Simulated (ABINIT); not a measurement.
# TiO2 (Anatase): Bethe-Salpeter spectra with ABINIT, part 2 of 2

Wanted: excitons and ε₂ of TiO2 (Anatase), with cost.

ABINIT 10.8.3; PBE and many-body steps on it, plane waves. Known limits of the many-body steps: not at the basis limit; bindings not settled in the k mesh.

So far. Step 5 (Model screening): The lowest state lies at 3.664 eV, 0.388 eV under the direct gap. Step 6 (Empty states on the mesh, 6×6×6 mesh, 36 bands): On this mesh the gap is 2.189 eV.

**7. k mesh (6×6×6)**

This step: Bethe-Salpeter equation on PBE with a scissors shift, plane waves, norm-conserving pseudopotentials.

Input file run.abi:

```
acell 3*1.0 Angstrom
rprim 
  -1.892100000000 1.892100000000 4.757300000000
  1.892100000000 -1.892100000000 4.757300000000
  1.892100000000 1.892100000000 -4.757300000000
ntypat 2
znucl 22 8
natom 6
typat 1 1 2 2 2 2
xred 
  0.000000000000 0.000000000000 0.000000000000
  0.750000000000 0.250000000000 0.500000000000
  0.208100000000 0.208100000000 0.000000000000
  0.958100000000 0.458100000000 0.500000000000
  0.541900000000 0.041900000000 0.500000000000
  0.791900000000 0.791900000000 0.000000000000
pp_dirpath "pseudos"
pseudos "Ti.upf, O.upf"
ecut 38
ngkpt 6 6 6
nshiftk 1
shiftk 0 0 0
kptopt 1
chksymbreak 0
istwfk *1
occopt 1
irdwfk 1
optdriver 99
bs_calctype 1
mbpt_sciss 1.560 eV
bs_loband 23
nband 25
bs_exchange_term 1
bs_coulomb_term 21
bs_coupling 0
bs_algorithm 1
bs_freq_mesh 0 7 0.05 eV
zcut 0.1 eV
ecuteps 3
ecutwfn 19
inclvkb 2
mdf_epsinf 6.68
irdden 1
indata_prefix "in"
outdata_prefix "out"
tmpdata_prefix "tmp"
```

Run with:

```sh
$ OMP_NUM_THREADS=1 mpirun -n 4 abinit run.abi > log
```

Numbers of over 12 decimals in the logs are rounded to 6 here.

What it wrote:

```text
.Version 10.8.3 of ABINIT. v10.8.2 released Aug 2026.

 Symmetries : space group I4_1/a m d (#141); Bravais tI (body-center tetrag.)
[... echo of the input left out ...]
== DATASET  1 ==================================================================
-   mpi_nproc: 4, omp_nthreads: 1 (-1 if OMP is not activated)

--- !DatasetInfo
iteration_state: {dtset: 1, }
dimensions: {natom: 6, nkpt: 30, mband: 25, nsppol: 1, nspinor: 1, nspden: 1, mpw: 1832, }
cutoff_energies: {ecut:  19.0, pawecutdg:  -1.0, }
electrons: {nelect:   4.80000000E+01, charge:   0.00000000E+00, occopt:   1.00000000E+00, tsmear:   1.00000000E-02, }

 Exciton: Calculation of dielectric properties by solving the Bethe-Salpeter equation
 in frequency domain and reciprocal space on a transitions basis set.
 Based on a program developed by L. Reining, V. Olevano, F. Sottile,
 S. Albrecht, and G. Onida. Incorporated in ABINIT by M. Giantomassi.

.Using double precision arithmetic ; gwpc =  8

[... cell and pseudopotentials left out ...]
--------------------------------------------------------------------------------

 ==== K-mesh for the wavefunctions ====
 Number of points in the irreducible wedge :    30
[... list of points left out ...]
 Together with 16 symmetry operations and time-reversal symmetry
 yields   216 points in the full Brillouin Zone.

 ==== Q-mesh for the screening function ====
 Number of points in the irreducible wedge :    30
[... list of points left out ...]
 Together with 16 symmetry operations and time-reversal symmetry
 yields   216 points in the full Brillouin Zone.

 vcoul_init : cutoff-mode = AUXILIARY_FUNCTION
 q-points for optical limit:   1
     1)      0.000010    0.000020    0.000030
 setmesh: FFT mesh size selected  =    72x   72x   72
[...]
average of density, n =  0.104320
 r_s =    1.3178
 omega_plasma =   31.1558 [eV]

. Writing resonant excitonic Hamiltonian on file out_BSR; file size=   0.00 [Gb].
 Direct diagonalization of the resonant excitonic Hamiltonian, Matrix size= 432
. Using LAPACK sequential version.
 Excitonic eigenvalues in eV up to n=   32
   3.76745   3.77123   3.78525   3.78972   3.85527   3.85744   3.86730   3.86875
   3.95223   3.95243   3.96456   3.96487   4.42442   4.42481   4.43241   4.44271
   4.44428   4.44827   4.45600   4.45635   4.45821   4.45841   4.46039   4.46923
   4.47248   4.47306   4.48106   4.48305   4.48396   4.48717   4.48774   4.48895

 First excitonic eigenvalue=    3.77 [eV]
 Last  excitonic eigenvalue=    5.54 [eV]

 GW  direct gap       4.06  0.00 [eV]
 EXC direct gap       3.77  0.00 [eV]
 EXC binding energy   0.30  0.00 [eV]

 Excitonic eigenvalues up to the GW energy gap [eV]
  1 (  3.77  0.00)
  2 (  3.77  0.00)
  3 (  3.79  0.00)
[...]
11 (  3.96  0.00)
 12 (  3.96  0.00)

 Macroscopic dielectric function:
 omega [eV] <KS_RPA_nlf>  <GW_RPA_nlf>  <BSE>
   0.0000   1.7648   0.0000   1.5149   0.0000   1.5553   0.0000
   0.0500   1.7650   0.0008   1.5150   0.0002   1.5554   0.0003
   0.1000   1.7656   0.0015   1.5152   0.0005   1.5556   0.0006
[...]
0.4000   1.7773   0.0064   1.5186   0.0018   1.5599   0.0023
   0.4500   1.7807   0.0072   1.5196   0.0021   1.5612   0.0026

 Writing KS-RPA macroscopic dielectric function without local fields to file: out_RPA_NLF_MDF
 Writing GW-RPA macroscopic dielectric function without local fields to file: out_GW_NLF_MDF
 Writing EXC Macroscopic dielectric function to file: out_EXC_MDF

== END DATASET(S) ==============================================================
================================================================================

 -outvars: echo values of variables after computation  --------
           etotal      0.0000000000E+00
            nband          25
             nkpt          30
          spgroup         141
 [... the other variables as echoed above ...]

 Calculation completed.
```

It took 3 min on 4 MPI ranks of Arm Neoverse V1, shared host; peak memory 3.8 GiB; 12 min of CPU time.

This step gave:

- direct gap of the transition levels: 4.064 eV
- transitions in the window: 432
- first strong exciton (over a fiftieth of the strongest listed): 3.767 eV
- lowest state: 3.767 eV
- binding of the lowest state below the direct gap: 0.2965 eV
- Coulomb term of one mesh cell: 0.2497 eV

The binding is 1.2 times the screened Coulomb term of one mesh cell (0.25 eV), so it is not shown settled.

The lowest state lies at 3.767 eV, 0.297 eV under the direct gap.

**8. Empty states on the mesh, 8×8×8 mesh, 36 bands**

This step: DFT, PBE, plane waves, norm-conserving pseudopotentials.

run.abi: that of step 7 with these lines changed.

```diff
@@ -19,3 +19,3 @@
 ecut 38
-ngkpt 6 6 6
+ngkpt 8 8 8
 nshiftk 1
@@ -24,21 +24,10 @@
 chksymbreak 0
+iscf -2
+irdden 1
 istwfk *1
-occopt 1
-irdwfk 1
-optdriver 99
-bs_calctype 1
-mbpt_sciss 1.560 eV
-bs_loband 23
-nband 25
-bs_exchange_term 1
-bs_coulomb_term 21
-bs_coupling 0
-bs_algorithm 1
-bs_freq_mesh 0 7 0.05 eV
-zcut 0.1 eV
-ecuteps 3
-ecutwfn 19
-inclvkb 2
-mdf_epsinf 6.68
-irdden 1
+nband 36
+nbdbuf 4
+tolwfr 1e-09
+nstep 60
+prtvol 0
 indata_prefix "in"
```

What it wrote:

```text
.Version 10.8.3 of ABINIT. v10.8.2 released Aug 2026.

 Symmetries : space group I4_1/a m d (#141); Bravais tI (body-center tetrag.)
[... echo of the input left out ...]
== DATASET  1 ==================================================================
-   mpi_nproc: 4, omp_nthreads: 1 (-1 if OMP is not activated)

--- !DatasetInfo
iteration_state: {dtset: 1, }
dimensions: {natom: 6, nkpt: 59, mband: 36, nsppol: 1, nspinor: 1, nspden: 1, mpw: 5174, }
cutoff_energies: {ecut:  38.0, pawecutdg:  -1.0, }
[...]
0.07584    0.07584    0.07756    0.12347    0.12360    0.12360    0.13465    0.13465
   0.23084    0.25826    0.29978    0.29978    0.30087    0.30087    0.33922    0.34945
   0.35017    0.38636    0.43142    0.59890
 prteigrs : prtvol=0 or 1, do not print more k-points.

== END DATASET(S) ==============================================================
================================================================================

 -outvars: echo values of variables after computation  --------
            nband          36
             nkpt          59
          spgroup         141
 [... the other variables as echoed above ...]

 Calculation completed.
```

The job ended after 96 s (4 MPI ranks; peak memory 0.47 GiB; 6.4 min of CPU time).

This step gave:

| Property | Result |
| --- | --- |
| gap | 2.186 eV |
| k of the valence top | -0.375, 0.375, 0 |
| k of the conduction bottom | 0, 0, 0 |
| least direct gap | 2.492 eV |
| k points computed | 59 |
| lowest point of the top converged band, above the valence top | 5.057 eV |

On this mesh the gap is 2.186 eV.

**9. k mesh (8×8×8)**

This step: Bethe-Salpeter equation on PBE with a scissors shift, plane waves, norm-conserving pseudopotentials.

run.abi: that of step 8 with these lines changed.

```diff
@@ -24,10 +24,21 @@
 chksymbreak 0
-iscf -2
+istwfk *1
+occopt 1
+irdwfk 1
+optdriver 99
+bs_calctype 1
+mbpt_sciss 1.560 eV
+bs_loband 23
+nband 25
+bs_exchange_term 1
+bs_coulomb_term 21
+bs_coupling 0
+bs_algorithm 1
+bs_freq_mesh 0 7 0.05 eV
+zcut 0.1 eV
+ecuteps 3
+ecutwfn 19
+inclvkb 2
+mdf_epsinf 6.68
 irdden 1
-istwfk *1
-nband 36
-nbdbuf 4
-tolwfr 1e-09
-nstep 60
-prtvol 0
 indata_prefix "in"
```

What it wrote:

```text
.Version 10.8.3 of ABINIT. v10.8.2 released Aug 2026.

 Symmetries : space group I4_1/a m d (#141); Bravais tI (body-center tetrag.)
[... echo of the input left out ...]
== DATASET  1 ==================================================================
-   mpi_nproc: 4, omp_nthreads: 1 (-1 if OMP is not activated)

--- !DatasetInfo
iteration_state: {dtset: 1, }
dimensions: {natom: 6, nkpt: 59, mband: 25, nsppol: 1, nspinor: 1, nspden: 1, mpw: 1831, }
cutoff_energies: {ecut:  19.0, pawecutdg:  -1.0, }
electrons: {nelect:   4.80000000E+01, charge:   0.00000000E+00, occopt:   1.00000000E+00, tsmear:   1.00000000E-02, }

 Exciton: Calculation of dielectric properties by solving the Bethe-Salpeter equation
 in frequency domain and reciprocal space on a transitions basis set.
 Based on a program developed by L. Reining, V. Olevano, F. Sottile,
 S. Albrecht, and G. Onida. Incorporated in ABINIT by M. Giantomassi.

.Using double precision arithmetic ; gwpc =  8

[... cell and pseudopotentials left out ...]
--------------------------------------------------------------------------------

 ==== K-mesh for the wavefunctions ====
 Number of points in the irreducible wedge :    59
[... list of points left out ...]
 Together with 16 symmetry operations and time-reversal symmetry
 yields   512 points in the full Brillouin Zone.

 ==== Q-mesh for the screening function ====
 Number of points in the irreducible wedge :    59
[... list of points left out ...]
 Together with 16 symmetry operations and time-reversal symmetry
 yields   512 points in the full Brillouin Zone.

 vcoul_init : cutoff-mode = AUXILIARY_FUNCTION
 q-points for optical limit:   1
     1)      0.000010    0.000020    0.000030
 setmesh: FFT mesh size selected  =    72x   72x   72
[...]
average of density, n =  0.104320
 r_s =    1.3178
 omega_plasma =   31.1559 [eV]

. Writing resonant excitonic Hamiltonian on file out_BSR; file size=   0.01 [Gb].
 Direct diagonalization of the resonant excitonic Hamiltonian, Matrix size= 1024
. Using LAPACK sequential version.
 Excitonic eigenvalues in eV up to n=   32
   3.82191   3.82351   3.83411   3.83577   3.90531   3.90692   3.91083   3.91303
   3.92160   3.92244   3.93673   3.93686   4.00665   4.00667   4.01935   4.01942
   4.24278   4.24339   4.26182   4.27727   4.27780   4.28696   4.30353   4.30416
   4.30494   4.30740   4.31211   4.31369   4.31551   4.31602   4.31748   4.31873

 First excitonic eigenvalue=    3.82 [eV]
 Last  excitonic eigenvalue=    5.69 [eV]

 GW  direct gap       4.05  0.00 [eV]
 EXC direct gap       3.82  0.00 [eV]
 EXC binding energy   0.23  0.00 [eV]

 Excitonic eigenvalues up to the GW energy gap [eV]
  1 (  3.82  0.00)
  2 (  3.82  0.00)
  3 (  3.83  0.00)
[...]
15 (  4.02  0.00)
 16 (  4.02  0.00)

 Macroscopic dielectric function:
 omega [eV] <KS_RPA_nlf>  <GW_RPA_nlf>  <BSE>
   0.0000   1.8186   0.0000   1.5537   0.0000   1.5961   0.0000
   0.0500   1.8188   0.0008   1.5538   0.0002   1.5962   0.0003
   0.1000   1.8194   0.0016   1.5539   0.0005   1.5964   0.0006
[...]
0.4000   1.8315   0.0066   1.5575   0.0019   1.6009   0.0024
   0.4500   1.8350   0.0075   1.5586   0.0022   1.6022   0.0028

 Writing KS-RPA macroscopic dielectric function without local fields to file: out_RPA_NLF_MDF
 Writing GW-RPA macroscopic dielectric function without local fields to file: out_GW_NLF_MDF
 Writing EXC Macroscopic dielectric function to file: out_EXC_MDF

== END DATASET(S) ==============================================================
================================================================================

 -outvars: echo values of variables after computation  --------
           etotal      0.0000000000E+00
            nband          25
             nkpt          59
          spgroup         141
 [... the other variables as echoed above ...]

 Calculation completed.
```

The job ended after 16 min (4 MPI ranks; peak memory 7.5 GiB; 63 min of CPU time).

This step gave:

```
direct gap of the transition levels                            : 4.052 eV
transitions in the window                                      : 1024
first strong exciton (over a fiftieth of the strongest listed) : 3.822 eV
lowest state                                                   : 3.822 eV
binding of the lowest state below the direct gap               : 0.2301 eV
Coulomb term of one mesh cell                                  : 0.1873 eV
```

The binding is 1.2 times the screened Coulomb term of one mesh cell (0.19 eV), so it is not shown settled.

The lowest state lies at 3.822 eV, 0.230 eV under the direct gap.

**10. Window without empty bands**

run.abi: that of step 9 with these lines changed.

```diff
@@ -19,3 +19,3 @@
 ecut 38
-ngkpt 8 8 8
+ngkpt 4 4 4
 nshiftk 1
@@ -30,6 +30,6 @@
 mbpt_sciss 1.560 eV
-bs_loband 23
-nband 25
+bs_loband 22
+nband 24
 bs_exchange_term 1
-bs_coulomb_term 21
+bs_coulomb_term 11
 bs_coupling 0
@@ -37,3 +37,3 @@
 bs_freq_mesh 0 7 0.05 eV
-zcut 0.1 eV
+zcut 0.15 eV
 ecuteps 3
@@ -41,4 +41,3 @@
 inclvkb 2
-mdf_epsinf 6.68
-irdden 1
+irdscr 1
 indata_prefix "in"
```

What it wrote:

```text
.Version 10.8.3 of ABINIT. v10.8.2 released Aug 2026.

 Symmetries : space group I4_1/a m d (#141); Bravais tI (body-center tetrag.)
================================================================================
 Values of the parameters that define the memory need of the present run
     intxc =       0    ionmov =       0      iscf =       7    lmnmax =       6
     lnmax =       6     mgfft =      45  mpssoang =       3    mqgrid =    3001
     natom =       6  nloc_mem =       1    nspden =       1   nspinor =       1
    nsppol =       1      nsym =      16    n1xccc =    2501    ntypat =       2
    occopt =       1   xclevel =       2
-    mband =          24        mffmem =           1         mkmem =           4
       mpw =        1829          nfft =       91125          nkpt =          13
================================================================================
  Rough estimation (10% accuracy) of disk space for files :
================================================================================

--------------------------------------------------------------------------------
------------- Echo of variables that govern the present computation ------------
--------------------------------------------------------------------------------
 -outvars: echo values of preprocessed input variables --------
            acell      1.8897261259E+00  1.8897261259E+00  1.8897261259E+00 Bohr

     bs_algorithm           1
     bs_freq_mesh      0.00000000E+00  2.57245255E-01  1.83746611E-03 Hartree
        bs_loband          22
      chksymbreak           0
             ecut      1.90000000E+01 Hartree
          ecuteps      3.00000000E+00 Hartree
          ecutwfn      1.90000000E+01 Hartree
-          fftalg         312
           irdscr           1
[...]
- 22.00000  12.00000  171031                  znucl, zion, pspdat
12 -101130 2 -1 1586                          pspcod,pspxc,lmax,lloc,mmax
     nproj     2     2     2
  pspatm : epsatm=   14.68144553
         --- l  ekb(1:nproj) -->
[...]
pspatm: atomic psp has been read  and splines computed

- O Generated using ONCVPSP code by D. R. Hamann
-  8.00000   6.00000  171031                  znucl, zion, pspdat
12 -101130 2 -1 936                           pspcod,pspxc,lmax,lloc,mmax
     nproj     2     2     1
  pspatm : epsatm=    6.19545534
         --- l  ekb(1:nproj) -->
             0    6.056735    0.824024
             1   -4.717130   -1.149271
             2   -1.331955
 pspatm: atomic psp has been read  and splines computed

   2.59894620E+03                                ecore*ucvol(ha*bohr**3)
--------------------------------------------------------------------------------

 ==== K-mesh for the wavefunctions ====
 Number of points in the irreducible wedge :    13
 Reduced coordinates and weights :

     1)     0.00000000E+00  0.00000000E+00  0.00000000E+00       0.01563
     2)     2.50000000E-01  0.00000000E+00  0.00000000E+00       0.12500
     3)     5.00000000E-01  0.00000000E+00  0.00000000E+00       0.06250
[...]
Together with 16 symmetry operations and time-reversal symmetry
 yields    64 points in the full Brillouin Zone.

 ==== Q-mesh for the screening function ====
 Number of points in the irreducible wedge :    13
 Reduced coordinates and weights :

[...]
12)    -2.50000000E-01 -2.50000000E-01  2.50000000E-01       0.03125
    13)     5.00000000E-01  5.00000000E-01  5.00000000E-01       0.01563

 Together with 16 symmetry operations and time-reversal symmetry
 yields    64 points in the full Brillouin Zone.

--- !ERROR
message: |
    BSp%nbnds cannot be smaller than homo
    while BSp%nbnds = 24 and Dtset%nelect =    48.00

--- !ERROR
message: |
    BSp%nbnds cannot be smaller than homo
    while BSp%nbnds = 24 and Dtset%nelect =    48.00

--- from the log ---
BSp%nbnds cannot be smaller than homo
    while BSp%nbnds = 24 and Dtset%nelect =    48.00
```

It took 1.9 s on 4 MPI ranks; peak memory 0.06 GiB.

The run stopped with an error after 1.9 s.

The program's words: BSp%nbnds cannot be smaller than homo while BSp%nbnds = 24 and Dtset%nelect =    48.00

The fault put into this input: window without empty bands.

**11. The runs together**

Times are wall times on 4 MPI ranks of Arm Neoverse V1, shared host, good to a factor of about two.

| run | mesh | transitions | broadening (eV) | direct gap (eV) | lowest state (eV) | binding (eV) | mesh cell's term (eV) | tallest peak (eV) | height | time |
| --- | --- | --- | --- | --- | --- | --- | --- | --- | --- | --- |
| model screening | 4×4×4 | 128 | 0.1 | 4.052 | 3.664 | 0.388 | 0.375 | 4.70 | 3.98 | 21 s |
| k mesh (6×6×6) | 6×6×6 | 432 | 0.1 | 4.064 | 3.767 | 0.297 | 0.250 | 4.50 | 4.21 | 3 min |
| k mesh (8×8×8) | 8×8×8 | 1024 | 0.1 | 4.052 | 3.822 | 0.230 | 0.187 | 4.70 | 3.50 | 16 min |

**12. Results**

```json
{
 "model screening": "lowest state 3.664 eV (not settled in the k mesh)",
 "k mesh (6×6×6)": "lowest state 3.767 eV (not settled in the k mesh)",
 "k mesh (8×8×8)": "lowest state 3.822 eV (not settled in the k mesh)"
}
```

**Reading.** On the 4×4×4 mesh the lowest exciton lies at 3.664 eV, 0.388 eV below the direct gap; one cell of the mesh carries a screened Coulomb term of 0.37 eV by a cubic estimate, rough for this lattice, so this binding is not shown settled. Between the two densest meshes the binding falls by 1.06 of the fall in the mesh cell's term (the screened Coulomb energy of a charge repeated on the supercell that the mesh stands for). The binding is still 1.2 times that term, so the mesh does not resolve the exciton and no limit can be drawn. k mesh (6×6×6), against «model screening (4×4×4)»: the lowest state moves by +0.104 eV (keys changed: ngkpt). k mesh (8×8×8), against «k mesh (6×6×6)»: the lowest state moves by +0.054 eV (keys changed: ngkpt). A rigid shift treats all transitions alike. In the G0W0 table the openings from the upper filled bands to the empty bands at the same k run from +1.56 to +1.80 eV (median +1.74), where the shift is +1.56 eV, so peaks stand off by such differences. Lines within a few meV of each other can be one level split by numerical noise, or distinct levels. Screening is static and electronic alone, and only transitions inside the band window count.

[Paths, hosts, dates, memory and timing lines, banners, echoed tables and standing remarks are left out of the program output.]

[Logs are printed without paths, hosts, clocks, repeated set-up lines and the standing remarks that a program may print on its own settings, such as how far it seeks lower states.]

[Runs of the session that timed out or met a known fault of the program may be left out.]

[Hosts, paths, dates, database ids (printed as entryN), source tags and the programs' standing remarks are cut or masked in the printed files.]

[G0W0 gaps are taken among the corrected bands and points alone; a level outside them can change the order at an edge.]

[Where the unnamed code stands beside ABINIT at settings called matched, ABINIT's density can come from a denser mesh and the files from another edition; pairs whose starting gaps differed by over 0.03 eV were left out, so agreement reads better than it is.]
